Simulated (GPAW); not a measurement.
**P2Ru (Pnnm): dielectric function**

Aim: the dielectric function of P2Ru (Pnnm), with and without local fields.

Method: LDA and many-body steps on it, plane waves, in GPAW 26.7.0.

Most raw output is cut from this account.

## (1) Set-up

Symmetry: Pnnm, No. 58, orthorhombic system. Conventional cell: a = 5.117 Å, b = 5.891 Å, c = 2.871 Å, α = 90.00°, β = 90.00°, γ = 90.00°. Nearest to P lie 1 P at 2.23 Å and 3 Ru at 2.35 to 2.37 Å. Nearest to Ru lie 6 P at 2.35 to 2.37 Å. Farther neighbours are not listed.

Structure file:

```xyz
6
Lattice="5.1169 0.0000 0.0000 0.0000 5.8915 0.0000 0.0000 0.0000 2.8709" Properties=species:S:1:pos:R:3 pbc="T T T"
P     0.8274    2.1958    0.0000
P     4.2895    3.6957    0.0000
P     3.3859    0.7500    1.4354
P     1.7310    5.1415    1.4354
Ru    0.0000    0.0000    0.0000
Ru    2.5585    2.9457    1.4354
```

The cell and positions come from the Crystallography Open Database and are kept as given unless a step says otherwise.

## (2) Empty states on the mesh, 6×4×8 mesh, 115 bands

This step: GPAW 26.7.0; DFT, LDA, plane waves, PAW.

The sums over transitions need many empty states on a uniform mesh; this step solves for them.

Contents of run.py:

```python
import json
import numpy as np
from gpaw.mpi import world
from gpaw import GPAW

calc = GPAW('gs.gpw').fixed_density(kpts={'size': (6, 4, 8), 'gamma': True},
    nbands=134,
    convergence={'bands': 115},
    txt='nscf.txt')
calc.write('full.gpw', mode='all')
res = {}
kpts = calc.get_ibz_k_points()
res['kpts'] = kpts
res['eigenvalues'] = [calc.get_eigenvalues(kpt=k) for k in range(len(kpts))]
res['n_electrons'] = calc.get_number_of_electrons()

if world.rank == 0:
    with open('result.json', 'w') as f:
        json.dump(res, f, default=lambda x: x.tolist())
```

Command:

```console
> mpirun -n 4 gpaw python run.py
```

Elapsed: 2 min, on 4 MPI ranks of Arm Neoverse V1, shared host; peak memory 1.1 GiB.

This step gave:

| Property | Result |
| --- | --- |
| gap | 0.4355 eV |
| k of the valence top | 0, 0.5, 0.5 |
| k of the conduction bottom | 0, 0, 0.25 |
| least direct gap | 0.9311 eV |
| k points computed | 70 |
| lowest point of the top converged band, above the valence top | 46.85 eV |

On this mesh the gap is 0.436 eV.

## (3) RPA response

The response function is computed on a frequency grid, with local fields up to the given cutoff.

This step: linear response, RPA, on LDA, plane waves, PAW.

Contents of run.py:

```python
import json
import numpy as np
from gpaw.mpi import world
from gpaw.response.df import DielectricFunction

df = DielectricFunction('full.gpw',
    ecut=50,
    nbands=115,
    eta=0.2,
    frequencies={'type': 'nonlinear', 'domega0': 0.05, 'omega2': 10.0},
    intraband=False,
    txt='df.txt')
res = {'optical': {}, 'eels': []}
for d in 'xyz':
    y0, y = df.get_dielectric_function(direction=d, xc='RPA', filename=None)
    res['optical'][d] = [y0.real, y0.imag, y.real, y.imag]
res['w'] = df.get_frequencies()
for q_c in [[0.1666666667, 0, 0], [0.5, 0, 0], [0.8333333333, 0, 0], [1.1666666667, 0, 0]]:
    res['eels'].append(df.get_eels_spectrum(q_c=q_c, xc='RPA', filename=None))

if world.rank == 0:
    with open('result.json', 'w') as f:
        json.dump(res, f, default=lambda x: x.tolist())
```

Command:

```console
> mpirun -n 4 gpaw python run.py
```

It took 76 s on 4 MPI ranks; peak memory 1.4 GiB.

Numbers from this step:

| Quantity | Value |
| --- | --- |
| ε at zero frequency | 18.55 |
| the same without local fields | 19.04 |

The static value is 18.55.

The ε₂ has structure finer than the step of the table below, so its rows give means over 2 eV, whole bins alone (the curve runs from 0 to 39.8 eV). Peaks (eV: height): xx, no local fields 2.4: 18.0, 4.0: 22.0; xx, local fields 2.4: 17.4, 4.0: 21.3; yy, no local fields 3.8: 25.3; yy, local fields 3.8: 25.5; zz, no local fields 4.2: 25.5.

RPA, broadening 0.2 eV. Table of ε₂ by photon energy; means over each step:

```tsv
photon energy (eV)	xx, no local fields	xx, local fields	yy, no local fields	yy, local fields	zz, no local fields	zz, local fields
2	11.6	11.3	12.0	11.7	5.96	5.80
4	18.3	17.8	20.5	20.5	20.7	19.7
6	13.5	13.3	10.8	10.6	11.0	11.3
8	7.49	7.34	6.28	5.85	4.73	4.52
10	3.48	3.33	4.15	3.86	4.52	3.98
12	1.86	1.83	2.18	2.08	2.73	2.39
14	1.15	1.14	1.29	1.33	1.64	1.58
16	0.665	0.682	0.740	0.784	0.878	0.911
18	0.460	0.420	0.522	0.502	0.617	0.733
20	0.379	0.357	0.382	0.366	0.399	0.517
22	0.261	0.231	0.282	0.282	0.276	0.360
24	0.211	0.181	0.217	0.185	0.194	0.240
26	0.177	0.144	0.187	0.134	0.153	0.170
28	0.145	0.113	0.165	0.114	0.131	0.129
30	0.140	0.102	0.152	0.104	0.114	0.0973
32	0.114	0.0914	0.147	0.104	0.111	0.0841
34	0.104	0.0760	0.117	0.0934	0.0982	0.0693
36	0.0942	0.0660	0.0908	0.0836	0.0904	0.0571
38	0.0775	0.0570	0.0755	0.0652	0.0841	0.0512
```

Optical limit, local fields. Table of loss function by energy loss; read off at these points:

```tsv
energy loss (eV)	xx	yy	zz
0.0	0	0	0
2.0	0.0208	0.0248	0.0157
4.0	0.0414	0.0431	0.0332
6.0	0.0673	0.0880	0.0769
8.0	0.112	0.158	0.173
10.0	0.133	0.152	0.182
12.0	0.216	0.234	0.307
14.0	0.342	0.346	0.35
16.0	0.464	0.513	0.644
18.0	0.997	0.994	0.994
20.0	2.08	2.01	1.52
22.0	4.30	3.46	2.68
22.6	4.51	3.99	3.10
22.8	4.22	4.00	3.20
23.6	3.25	3.90	3.82
24.0	2.69	3.32	3.48
26.0	1.21	1.16	1.87
28.0	0.582	0.589	0.829
30.0	0.372	0.372	0.424
32.0	0.285	0.298	0.277
34.0	0.188	0.225	0.187
36.0	0.146	0.188	0.129
38.0	0.112	0.131	0.102
```

RPA, local fields; q along the first reciprocal vector. The -Im 1/eps(q) by energy loss; read off at these points:

```tsv
energy loss (eV)	q = 0.205 1/A	q = 0.614 1/A	q = 1.023 1/A	q = 1.433 1/A
0.00	0	0	0	0
2.50	0.0246	0.0182	0.0202	0.0143
5.00	0.0596	0.0537	0.0598	0.0615
7.50	0.0948	0.0993	0.101	0.102
10.00	0.136	0.159	0.164	0.149
12.50	0.230	0.226	0.220	0.205
15.00	0.336	0.332	0.331	0.297
17.50	0.666	0.582	0.516	0.461
20.00	1.60	1.18	0.871	0.597
22.50	3.93	2.71	1.39	0.914
22.80	3.99	2.91	1.51	0.961
23.60	3.51	3.15	1.73	1.03
25.00	2.29	2.63	2.27	1.12
27.50	1.01	1.30	1.64	1.19
30.00	0.583	0.733	1.04	1.07
32.50	0.405	0.485	0.758	0.918
35.00	0.304	0.347	0.520	0.784
37.50	0.247	0.269	0.351	0.539
```

## (4) ALDA response

This step: linear response, ALDA, on LDA, plane waves, PAW.

Changes to run.py since step 3:

```diff
@@ -14,7 +14,7 @@
 for d in 'xyz':
-    y0, y = df.get_dielectric_function(direction=d, xc='RPA', filename=None)
+    y0, y = df.get_dielectric_function(direction=d, xc='ALDA', filename=None)
     res['optical'][d] = [y0.real, y0.imag, y.real, y.imag]
 res['w'] = df.get_frequencies()
-for q_c in [[0.1666666667, 0, 0], [0.5, 0, 0], [0.8333333333, 0, 0], [1.1666666667, 0, 0]]:
-    res['eels'].append(df.get_eels_spectrum(q_c=q_c, xc='RPA', filename=None))
+for q_c in [[0.8333333333, 0, 0]]:
+    res['eels'].append(df.get_eels_spectrum(q_c=q_c, xc='ALDA', filename=None))
```

Command:

```console
> mpirun -n 4 gpaw python run.py
```

The job ended after 47 s (4 MPI ranks; peak memory 1.7 GiB).

This step gave:

- ε at zero frequency: 18.69
- the same without local fields: 19.04

The static value is 18.69.

The ε₂ has structure finer than the step of the table below, so its rows give means over 2.5 eV, whole bins alone (the curve runs from 0 to 39.8 eV). Peaks (eV: height): xx, no local fields 2.40: 18.0, 4.00: 22.0; xx, local fields 2.40: 17.6, 4.00: 21.4; yy, no local fields 3.80: 25.3; yy, local fields 3.80: 25.7; zz, no local fields 4.20: 25.5.

ALDA, broadening 0.2 eV. ε₂ against photon energy; means over each step:

```tsv
photon energy (eV)	xx, no local fields	xx, local fields	yy, no local fields	yy, local fields	zz, no local fields	zz, local fields
2.5	14.0	13.6	15.9	15.6	9.56	9.30
5.0	17.2	17.0	15.7	15.7	18.2	18.1
7.5	8.56	8.50	6.92	6.61	5.55	5.48
10.0	3.62	3.49	4.31	4.04	4.36	3.94
12.5	1.65	1.64	1.90	1.89	2.49	2.29
15.0	0.894	0.908	0.989	1.04	1.19	1.20
17.5	0.491	0.467	0.554	0.556	0.672	0.769
20.0	0.375	0.343	0.385	0.361	0.403	0.489
22.5	0.249	0.202	0.263	0.241	0.252	0.297
25.0	0.193	0.154	0.198	0.145	0.172	0.184
27.5	0.152	0.118	0.170	0.119	0.135	0.127
30.0	0.138	0.102	0.153	0.107	0.114	0.0941
32.5	0.110	0.0855	0.140	0.103	0.108	0.0805
35.0	0.100	0.0705	0.104	0.0861	0.0932	0.0642
37.5	0.0820	0.0596	0.0782	0.0649	0.0873	0.0559
```

## (5) RPA response, local-field cutoff (6×4×8 mesh, 115 bands, screening to 5 eV, broadening 0.2 eV)

This step: linear response, RPA, on LDA, plane waves, PAW.

Changes to run.py since step 4:

```diff
@@ -6,3 +6,3 @@
 df = DielectricFunction('full.gpw',
-    ecut=50,
+    ecut=5,
     nbands=115,
@@ -14,3 +14,3 @@
 for d in 'xyz':
-    y0, y = df.get_dielectric_function(direction=d, xc='ALDA', filename=None)
+    y0, y = df.get_dielectric_function(direction=d, xc='RPA', filename=None)
     res['optical'][d] = [y0.real, y0.imag, y.real, y.imag]
@@ -18,3 +18,3 @@
 for q_c in [[0.8333333333, 0, 0]]:
-    res['eels'].append(df.get_eels_spectrum(q_c=q_c, xc='ALDA', filename=None))
+    res['eels'].append(df.get_eels_spectrum(q_c=q_c, xc='RPA', filename=None))
```

Command:

```console
> mpirun -n 4 gpaw python run.py
```

Run time: 35 s. Hardware: 4 MPI ranks; peak memory 1.1 GiB; 2.4 min of CPU time.

This step gave:

| Property | Result |
| --- | --- |
| ε at zero frequency | 19.02 |
| the same without local fields | 19.04 |

The static value is 19.02.

The ε₂ has structure finer than the step of the table below, so its rows give means over 2 eV, whole bins alone (the curve runs from 0 to 39.8 eV). Peaks (eV: height): xx, no local fields 2.4: 18.0, 4.0: 22.0; xx, local fields 2.4: 18.0, 4.0: 21.9; yy, no local fields 3.8: 25.3; yy, local fields 3.8: 25.3; zz, no local fields 4.2: 25.5.

RPA, broadening 0.2 eV. Table of ε₂ by photon energy; means over each step:

```tsv
photon energy (eV)	xx, no local fields	xx, local fields	yy, no local fields	yy, local fields	zz, no local fields	zz, local fields
2	11.6	11.6	12.0	12.0	5.96	5.96
4	18.3	18.3	20.5	20.5	20.7	20.7
6	13.5	13.6	10.8	10.8	11.0	11.0
8	7.49	7.51	6.28	6.28	4.73	4.73
10	3.48	3.42	4.15	4.15	4.52	4.52
12	1.86	1.89	2.18	2.18	2.73	2.73
14	1.15	1.13	1.29	1.29	1.64	1.64
16	0.665	0.657	0.740	0.740	0.878	0.878
18	0.460	0.475	0.522	0.522	0.617	0.617
20	0.379	0.380	0.382	0.382	0.399	0.399
22	0.261	0.256	0.282	0.282	0.276	0.276
24	0.211	0.208	0.217	0.217	0.194	0.194
26	0.177	0.177	0.187	0.187	0.153	0.153
28	0.145	0.145	0.165	0.165	0.131	0.131
30	0.140	0.140	0.152	0.152	0.114	0.114
32	0.114	0.115	0.147	0.147	0.111	0.111
34	0.104	0.105	0.117	0.117	0.0982	0.0982
36	0.0942	0.0938	0.0908	0.0908	0.0904	0.0904
38	0.0775	0.0774	0.0755	0.0755	0.0841	0.0841
```

## (6) RPA response, fewer bands (6×4×8 mesh, 31 bands, screening to 50 eV, broadening 0.2 eV)

Changes to run.py since step 5:

```diff
@@ -6,4 +6,4 @@
 df = DielectricFunction('full.gpw',
-    ecut=5,
-    nbands=115,
+    ecut=50,
+    nbands=31,
     eta=0.2,
@@ -17,3 +17,3 @@
 res['w'] = df.get_frequencies()
-for q_c in [[0.8333333333, 0, 0]]:
+for q_c in []:
     res['eels'].append(df.get_eels_spectrum(q_c=q_c, xc='RPA', filename=None))
```

Command:

```console
> mpirun -n 4 gpaw python run.py
```

It took 6.7 s on 4 MPI ranks; peak memory 1.3 GiB; 27 s of CPU time.

Numbers from this step:

```
ε at zero frequency           : 15.61
the same without local fields : 16.03
```

## (7) RPA response, scissors (6×4×8 mesh, 115 bands, screening to 50 eV, broadening 0.2 eV)

Changes to run.py since step 6:

```diff
@@ -7,3 +7,3 @@
     ecut=50,
-    nbands=31,
+    nbands=115,
     eta=0.2,
@@ -11,2 +11,3 @@
     intraband=False,
+    eshift=1.5,
     txt='df.txt')
```

Command:

```console
> mpirun -n 4 gpaw python run.py
```

It took 25 s on 4 MPI ranks; peak memory 1.4 GiB; 98 s of CPU time.

Numbers from this step:

```yaml
eps_at_zero_frequency: 13.27
the_same_without_local_fields: 13.58
```

The static value is 13.27.

The ε₂ has structure finer than the step of the table below, so its rows give means over 2.5 eV, whole bins alone (the curve runs from 0 to 39.8 eV). Peaks (eV: height): xx, no local fields 3.80: 17.6, 5.40: 22.0; xx, local fields 3.80: 17.1, 5.40: 21.3; yy, no local fields 5.20: 25.0; yy, local fields 5.40: 24.9; zz, no local fields 5.60: 25.5.

RPA, broadening 0.2 eV. Table of ε₂ by photon energy; means over each step:

```tsv
photon energy (eV)	xx, no local fields	xx, local fields	yy, no local fields	yy, local fields	zz, no local fields	zz, local fields
2.5	5.20	5.06	5.62	5.48	2.33	2.28
5.0	17.6	17.1	19.7	19.6	17.2	16.4
7.5	13.4	13.2	10.8	10.7	11.5	11.8
10.0	6.44	6.27	5.99	5.58	4.77	4.38
12.5	2.48	2.41	2.94	2.72	3.46	3.08
15.0	1.33	1.31	1.47	1.49	1.97	1.84
17.5	0.676	0.696	0.748	0.793	0.903	0.941
20.0	0.454	0.408	0.498	0.476	0.561	0.694
22.5	0.308	0.299	0.325	0.324	0.335	0.438
25.0	0.227	0.195	0.232	0.211	0.211	0.272
27.5	0.178	0.147	0.188	0.138	0.155	0.175
30.0	0.145	0.111	0.162	0.113	0.125	0.121
32.5	0.129	0.101	0.151	0.105	0.115	0.0924
35.0	0.106	0.0805	0.126	0.0984	0.102	0.0746
37.5	0.0946	0.0681	0.0918	0.0854	0.0908	0.0585
```

## (8) RPA response, no empty band (6×4×8 mesh, 26 bands, screening to 30 eV, broadening 0.2 eV)

Changes to run.py since step 7:

```diff
@@ -6,4 +6,4 @@
 df = DielectricFunction('full.gpw',
-    ecut=50,
-    nbands=115,
+    ecut=30,
+    nbands=26,
     eta=0.2,
@@ -11,3 +11,2 @@
     intraband=False,
-    eshift=1.5,
     txt='df.txt')
```

Command:

```console
> mpirun -n 4 gpaw python run.py
```

Run time: 5 s. Hardware: 4 MPI ranks; peak memory 1.1 GiB; 20 s of CPU time.

This step gave:

- ε at zero frequency: 1
- the same without local fields: 1

The run ended normally, though the input holds a fault or crude settings.

The fault put into this input: no empty band.

## (9) The runs together

Times are wall times on 4 MPI ranks of Arm Neoverse V1, shared host, good to a factor of about two.

```tsv
run	ε(0)	without local fields	time
RPA response	18.55	19.04	76 s
ALDA response	18.69	19.04	47 s
RPA response, local-field cutoff (6×4×8 mesh, 115 bands, screening to 5 eV, broadening 0.2 eV)	19.02	19.04	35 s
RPA response, fewer bands (6×4×8 mesh, 31 bands, screening to 50 eV, broadening 0.2 eV)	15.61	16.03	6.7 s
RPA response, scissors (6×4×8 mesh, 115 bands, screening to 50 eV, broadening 0.2 eV)	13.27	13.58	25 s
```

## (10) What came out

```yaml
rpa_response: ε(0) 18.55
alda_response: ε(0) 18.69
rpa_response_local_field_cutoff_6x4x8_mesh_115_bands_screening_to_5_ev_broadening_0p2_ev: ε(0) 19.02
rpa_response_fewer_bands_6x4x8_mesh_31_bands_screening_to_50_ev_broadening_0p2_ev: ε(0) 15.61
rpa_response_scissors_6x4x8_mesh_115_bands_screening_to_50_ev_broadening_0p2_ev: ε(0) 13.27
```

In words: In the optical limit the electronic ε(0) is 18.55, against 19.04 without local fields. ALDA response: ε(0) = 18.69. RPA response, local-field cutoff (6×4×8 mesh, 115 bands, screening to 5 eV, broadening 0.2 eV): ε(0) = 19.02. RPA response, fewer bands (6×4×8 mesh, 31 bands, screening to 50 eV, broadening 0.2 eV): ε(0) = 15.61. RPA response, scissors (6×4×8 mesh, 115 bands, screening to 50 eV, broadening 0.2 eV): ε(0) = 13.27. ε(0) converges slowly with a Γ-centred mesh, and this one is not shown settled. Unless a shift is named, the levels are those of the density functional, and only a kernel with a long-range part can bind an exciton.

[Paths, hosts, dates, memory and timing lines, banners, echoed tables and standing remarks are left out of the program output.]

[Logs are printed without paths, hosts, clocks, repeated set-up lines and the standing remarks that a program may print on its own settings, such as how far it seeks lower states.]

[Runs of the session that timed out or met a known fault of the program may be left out.]

[Hosts, paths, dates, database ids (printed as entryN), source tags and the programs' standing remarks are cut or masked in the printed files.]
